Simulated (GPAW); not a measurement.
# SnO2 (Cassiterite): what the settings do to the optical spectrum, part 2 of 2

How far do the settings move the optical read-outs of SnO2 (Cassiterite)?

GPAW 26.7.0; DFT, LDA, plane-wave PAW (GPAW data sets), scalar-relativistic, RPA, optical limit.

So far. Step 6 (Scissors of 1.2 eV): ε∞ goes from 4.44 to 3.97, at about the same cost with the bands' step included (this step alone took 54 s, against 53 s).

**7. Scissors of 1.6 eV (continued)**

The runs together, line E ∥ x. Table of Im ε, E ∥ x by photon energy; read off at these points:

```
photon energy (eV)  base run  scissors of 1.6 eV
              0.00         0                   0
              0.50    0.0182             0.00602
              1.00    0.0451              0.0127
              1.50     0.125              0.0208
              2.00     0.637              0.0323
              2.50     0.962              0.0524
              3.00      1.36               0.108
              3.50      1.16               0.667
              4.00      1.17               0.836
              4.50      1.57                1.27
              5.00      1.72                1.32
              5.50      1.63                1.23
              6.00      3.00                1.48
              6.50      3.50                1.64
              6.82      4.16                1.53
              7.00      3.82                1.48
              7.50      2.94                2.92
              8.00      2.63                3.22
              8.39      2.64                4.15
              8.50      2.83                4.06
              8.77      3.80                3.40
              9.00      3.35                3.01
              9.50      4.07                2.49
              9.62      4.20                2.65
             10.00      3.62                2.67
             10.50      3.29                3.59
             11.00      2.41                3.93
             11.18      2.59                4.19
             11.40      2.91                3.88
             11.50      2.79                3.73
             12.00      2.09                3.39
             12.50      2.42                2.55
             13.00      2.78                2.92
             13.50      3.12                2.20
```

ε∞ goes from 4.44 to 3.85, at about the same cost with the bands' step included (this step alone took 54 s, against 53 s).

**8. Scissors of 2 eV**

The input, df.py:

```python
from gpaw.response.df import DielectricFunction

df = DielectricFunction('full.gpw', frequencies={'type': 'nonlinear', 'domega0': 0.03, 'omega2': 8},
                        ecut=50,
                        eta=0.15,
                        nbands=78,
                        eshift=2.0,
                        txt='df.txt')
for direction in ['x', 'z']:
    df.get_dielectric_function(xc='RPA', direction=direction, filename=f'df_{direction}.csv')
```

Launch:

```console
OMP_NUM_THREADS=1 python df.py
```

Numbers of over 12 decimals in the logs are rounded to 6 here.

Output:

```text
Using integrator: PointIntegrator
NonLinearFrequencyDescriptor(from 0.000 to 64.819 eV, 497 points)
Nonperiodic BCs:  [False False False]
Using integrator: PointIntegrator
NonLinearFrequencyDescriptor(from 0.000 to 64.819 eV, 497 points)
Nonperiodic BCs:  [False False False]

Calculating chi0 body with:
    Ground state adapter containing:
    Number of spins: 1
    Number of kpoints: 441
    Number of irreducible kpoints: 80
    Number of completely occupied states: 26
    Number of partially occupied states: 26

    Linear response parametrization:
    q_c: [0.0, 0.0, 0.0]
[...]
Calculating chi0 optical extensions with:
    Ground state adapter containing:
    Number of spins: 1
    Number of kpoints: 441
    Number of irreducible kpoints: 80
    Number of completely occupied states: 26
    Number of partially occupied states: 26

    Linear response parametrization:
    Number of frequency points: 497
    Planewave cutoff: 50.0
    Number of bands: 78
    Number of planewaves: 63
    Broadening (eta): 0.15
Integrating chi0 head and wings.

Symmetries of q_c:
    Direct symmetries (Uq -> q): 8
    Indirect symmetries (TUq -> q): 0
In total 8 allowed symmetries.

80 groups of equivalent kpoints. 81.859410% reduction.

Integral kind: spectral function wings
```

The job ended after 53 s (1 thread of Arm Neoverse V1, shared host; peak memory 0.32 GiB).

This step gave:

| Property | Result |
| --- | --- |
| electronic dielectric constant ε∞, mean over x, y and z (by symmetry where fewer were run) | 3.734 |
| main peak of Im epsilon, first axis | 11.61 eV |

The runs together, line E ∥ x. Im ε, E ∥ x against photon energy; read off at these points:

```
photon energy (eV)  base run  scissors of 2 eV
              0.00         0                 0
              0.50    0.0182           0.00497
              1.00    0.0451            0.0103
              1.50     0.125            0.0167
              2.00     0.637            0.0249
              2.50     0.962            0.0372
              3.00      1.36            0.0603
              3.50      1.16             0.137
              4.00      1.17             0.648
              4.50      1.57             0.967
              5.00      1.72              1.36
              5.50      1.63              1.16
              6.00      3.00              1.18
              6.50      3.50              1.57
              6.82      4.16              1.54
              7.00      3.82              1.71
              7.50      2.94              1.63
              8.00      2.63              3.00
              8.50      2.83              3.50
              8.77      3.80              4.14
              8.83      3.77              4.17
              9.00      3.35              3.83
              9.50      4.07              2.94
              9.62      4.20              2.52
             10.00      3.62              2.63
             10.50      3.29              2.84
             11.00      2.41              3.37
             11.40      2.91              3.93
             11.50      2.79              4.08
             11.63      2.49              4.20
             12.00      2.09              3.62
             12.50      2.42              3.31
             13.00      2.78              2.42
             13.50      3.12              2.79
```

ε∞ goes from 4.44 to 3.73, at about the same cost with the bands' step included (this step alone took 53 s, against 53 s).

**9. The ladder**

Times include the step that made the bands; memory is that of the last step alone.

Times are for 1 thread of Arm Neoverse V1, shared host. The series side by side:

```
no.                       run  electronic dielectric constant ε∞, mean over x, y and z (by symmetry where fewer were run)     time  memory (GiB)
  1  dielectric function, RPA                                                                                       4.444  7.1 min          0.32
  2        scissors of 0.4 eV                                                                                       4.264  7.2 min          0.32
  3        scissors of 0.8 eV                                                                                       4.107  7.2 min          0.32
  4        scissors of 1.2 eV                                                                                       3.969  7.1 min          0.32
  5        scissors of 1.6 eV                                                                                       3.845  7.2 min          0.32
  6          scissors of 2 eV                                                                                       3.734  7.1 min          0.32
```

**10. Outcome**

* electronic dielectric constant ε∞, mean over x, y and z (by symmetry where fewer were run) (RPA): 4.44

What this shows: ε∞ moves most in “scissors of 2 eV” (-16 %), “scissors of 1.6 eV” (-13 %) and “scissors of 1.2 eV” (-11 %). On the mesh the gap is 1.13 eV and the least direct gap 1.13 eV. Across the runs of step 9 the electronic dielectric constant ε∞, mean over x, y and z (by symmetry where fewer were run) runs from 3.73 (scissors of 2 eV) to 4.44 (dielectric function, RPA). Excitons and phonon-assisted transitions are missing; LDA gaps are as a rule too small, which pulls the onset down and ε∞ up. Spin-orbit coupling is left out although heavy atoms are present. In this version of GPAW the matrix elements of the optical limit are incomplete, which can lower ε − 1 by up to a tenth where first-row anions or d states rule, and shift it by more in d metals. In the base run the sum runs over mesh points 0.22 Å⁻¹ apart with no interpolation, so peaks are partly noise of the mesh; over so small a direct gap single mesh points weigh heavily, so ε∞, n and their changes from run to run can be far off.

[Machine, clock and banner lines and Python warnings are left out of the logs.]

[Logs are printed without paths, hosts, clocks, repeated set-up lines and the standing remarks that a program may print on its own settings, such as how far it seeks lower states.]

[Hosts, paths, dates, database ids (printed as entryN), source tags and the programs' standing remarks are cut or masked in the printed files.]
